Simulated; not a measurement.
## Debugging a many-body input for GeSe (Pnma)

What is wrong with this input for GeSe (Pnma)?

Calculated with an electronic-structure code; G0W0 on PBE, plane waves, PAW.

The database entry behind the starting cell differs from later determinations by our own check (about 0.3 % short), so it need not match the best structure at ambient conditions.

## 1. Set-up

The structure is orthorhombic, space group Pnma (No. 62). Conventional cell: a = 10.790 Å, b = 3.820 Å, c = 4.380 Å, α = 90.00°, β = 90.00°, γ = 90.00°. Nearest to Ge lie 3 Se at 2.54 to 2.58 Å. Nearest to Se lie 3 Ge at 2.54 to 2.58 Å. Farther neighbours and most contacts between anions are not listed.

The cell and positions come from the Crystallography Open Database and are kept as given unless a step says otherwise. The default PAW set here is soft_2. Its files were made with PBE.

## 2. First try

Input file input.yaml:

```yaml
crystal:
  lattice:
    - [10.79, 0.0, 0.0]
    - [0.0, 3.82, 0.0]
    - [0.0, 0.0, 4.38]
  atoms:
    - { symbol: Ge, position: [0.121, 0.75, 0.894] }
    - { symbol: Ge, position: [0.621, 0.75, 0.606] }
    - { symbol: Ge, position: [0.379, 0.25, 0.394] }
    - { symbol: Ge, position: [0.879, 0.25, 0.106] }
    - { symbol: Se, position: [0.852, 0.75, 0.497] }
    - { symbol: Se, position: [0.352, 0.75, 0.003] }
    - { symbol: Se, position: [0.648, 0.25, 0.997] }
    - { symbol: Se, position: [0.148, 0.25, 0.503] }
kpoints:
  mp_grid: { grid: [2, 4, 4] }
hamiltonian:
  xc: pbe
scf:
  occupations: { method: fixed }
  max_iter: 60
gw:
  n_empty_bands: 190
  ecut_chi: 60
  qp_bands: [v2, c2]
  qp_kpoints: band_edges
  screening: { model: contour_deformation }
total_charge: 1
```

Run with:

```bash
> dft run input.yaml --threads 3 --pin off --max-ram 92160MiB --backend cuda --events-out ev --progress --plain --runs-dir out --devices 1 --max-vram 13GiB  # rebuilt from the run's record
```

Numbers of over 12 decimals in the logs are rounded to 6 here.

Output:

```text
Error: inconsistent input (scf.occupations.method, magnetization): a σ = 0 step fill (method: fixed, or a smearing width below the step floor) cannot realise an odd electron count (119) — the per-k integer fill puts the same N_el/2 bands in each spin channel; use a smearing method with a finite width, such as fermi_dirac
```

Elapsed: 0.08 s, on 3 threads of AMD EPYC 7R13 (Zen 3), shared host; peak memory 0.09 GiB.

**Diagnosis.**

The input was rejected at the start.

The program's message: “Error: inconsistent input (scf.occupations.method, magnetization): a σ = 0 step fill (method: fixed, or a smearing width below the step floor) cannot realise an odd electron count (119) — the per-k in …”

The fault: a charged cell. Adding or removing electrons leaves a partly filled band.

## 3. A better input

Now the one-shot GW correction: screening in the RPA, then the self-energy of the levels asked for.

Edit input.yaml of step 2 so:

```diff
@@ -20,6 +20,5 @@
   occupations: { method: fixed }
-  max_iter: 60
 gw:
-  n_empty_bands: 190
-  ecut_chi: 60
+  n_empty_bands: 176
+  ecut_chi: 57
   qp_bands: [v2, c2]
@@ -27,2 +26 @@
   screening: { model: contour_deformation }
-total_charge: 1
```

Output:

```text
GPUs: using 1 of 1 available (devices: 1).
[...]
device memory: the entry about to start is reckoned to put 3.3 GiB on a device that reports 46.3 GiB free (of which the cap on the GPU budget leaves the run 13.0 GiB)
GPU FFT provider: cuFFT
GPU libraries: cuBLAS 13.8.2, cuFFT 12.4.0, cuSOLVER 12.3.4
Crystal: 8 atoms, lattice volume = 180.534 Å³
Basis set: ecut = 420 eV, 3547 PW (Γ)
Bands: 72, of which v1, the nominal top of the filled ones, is band 60 counted from 1 (59 counted from 0)
Symmetry: 8 space group operations
[...]
k-points: 18 of 32
[...]
GPU buffer pool allocated for 60750 grid points (all kernels)
GPU transforms: local potential and band sums: pruned to the plane-wave sphere, on 75×25×30
[...]
SCF iter   1: F=—  HF=-39057.960856 eV  |F-HF|=—  |Δ(HF+E_count)|=         —  Δρ=1.20e-3  dr2=2.92e-3  ethr=1.77e-3  ⟨swp⟩=4.7  Hψ=3907  notcnv=0  defer=169
[...]
0    59      8.0614   -16.3148     1.8551   -14.3697  0.7478     7.9713     7.9715  root
     0    60      8.7937   -16.4935     1.4296   -15.0888  0.7578     8.8187     8.8187  root
     0    61      9.5286    -8.6635    -3.1842   -12.1042  0.7732     9.7860     9.7851  root
     0    62     11.5444    -7.9055    -3.7847   -11.9070  0.7646    11.7621    11.7612  root
     1    59      8.5459   -16.6621     1.5019   -15.1857  0.7565     8.5713     8.5713  root
     1    60      8.6624   -16.4026     1.3182   -15.1380  0.7575     8.7158     8.7159  root
     1    61      9.9320    -8.7047    -3.3137   -12.3092  0.7716    10.2241    10.2228  root
     1    62     10.4118    -9.4416    -3.3490   -13.1510  0.7717    10.7742    10.7722  root
[...]
15    59      7.2763   -15.5597     1.6935   -13.7629  0.7438     7.1727     7.1730  root
    15    60      7.2763   -15.5597     1.6935   -13.7629  0.7438     7.1727     7.1730  root
    15    61     10.3731    -9.3487    -3.3234   -12.9991  0.7695    10.7018    10.7001  root
    15    62     10.3731    -9.3487    -3.3234   -12.9991  0.7695    10.7018    10.7001  root
[key lines of the parts left out:]
SCF converged after 6 iterations
Free energy (F): -39057.959961 eV
Fermi energy:    8.793721 eV
```

It took 26 s on 1 × NVIDIA H100 80GB HBM3 (shared by 6 runs) with 3 threads; peak memory 1.5 GiB.

Reading the cycles: dr2 is the Hartree energy of the density residual (eV), the measure of convergence; HF is the Harris–Foulkes estimate of the energy, which meets the free energy F at convergence.

This step gave:

```yaml
bands_summed: 236
rpa_eps_infinity_on_this_mesh_eigenvalues: 13.22, 14.19, 21.66
plane_waves_in_the_screening_matrix: 189
q_points_in_the_mesh: 32
g0w0_gap_on_the_mesh: 0.9664 eV
k_of_the_valence_top: 0, 0, 0
k_of_the_conduction_bottom: 0, 0, 0
starting_gap_on_the_mesh: 0.7349 eV
z_at_the_valence_top: 0.7578
z_at_the_conduction_bottom: 0.7732
least_direct_g0w0_gap_on_the_computed_points: 0.9664 eV
```

The gap on the mesh goes from 0.73 eV to 0.97 eV, a correction of +0.23 eV. Between the two edge states, bare exchange in place of the xc potential would open the gap by 4.85 eV, and correlation takes back 4.61 eV.

## 4. Summary of results

```json
{
 "first try": "refused after 0.08 s",
 "better run": "G0W0 gap on the mesh 0.97 eV (2×4×4 mesh, 176 empty bands, screening to 57 eV)"
}
```

**Reading.** The second run differs in: empty bands, screening cutoff (eV), cell charge and iteration cap. Bands and cutoff are finite, so the gap is not at the basis limit. The miss can reach some tenths of an eV and take either sign; the mesh is an error of its own. The 2×4×4 mesh is coarse for this cell (its supercell is 15 Å along the shortest edge). The RPA ε∞ on it, from the PBE start, is 13.22, 14.19 and 21.66; such meshes misread the long-range screening, most where the gap is narrow. The many-body steps are scalar-relativistic: spin-orbit coupling is not in them.

[Paths, hosts, dates, memory and timing lines, banners, echoed tables and standing remarks are left out of the program output.]

[Logs are printed without paths, hosts, clocks, repeated set-up lines and the standing remarks that a program may print on its own settings, such as how far it seeks lower states.]

[Runs of the session that timed out or met a known fault of the program may be left out.]

[Cells called generated may have been cut or substituted from an entry of the Crystallography Open Database or the Materials Project.]

[Hosts, paths, dates, database ids (printed as entryN), source tags and the programs' standing remarks are cut or masked in the printed files.]
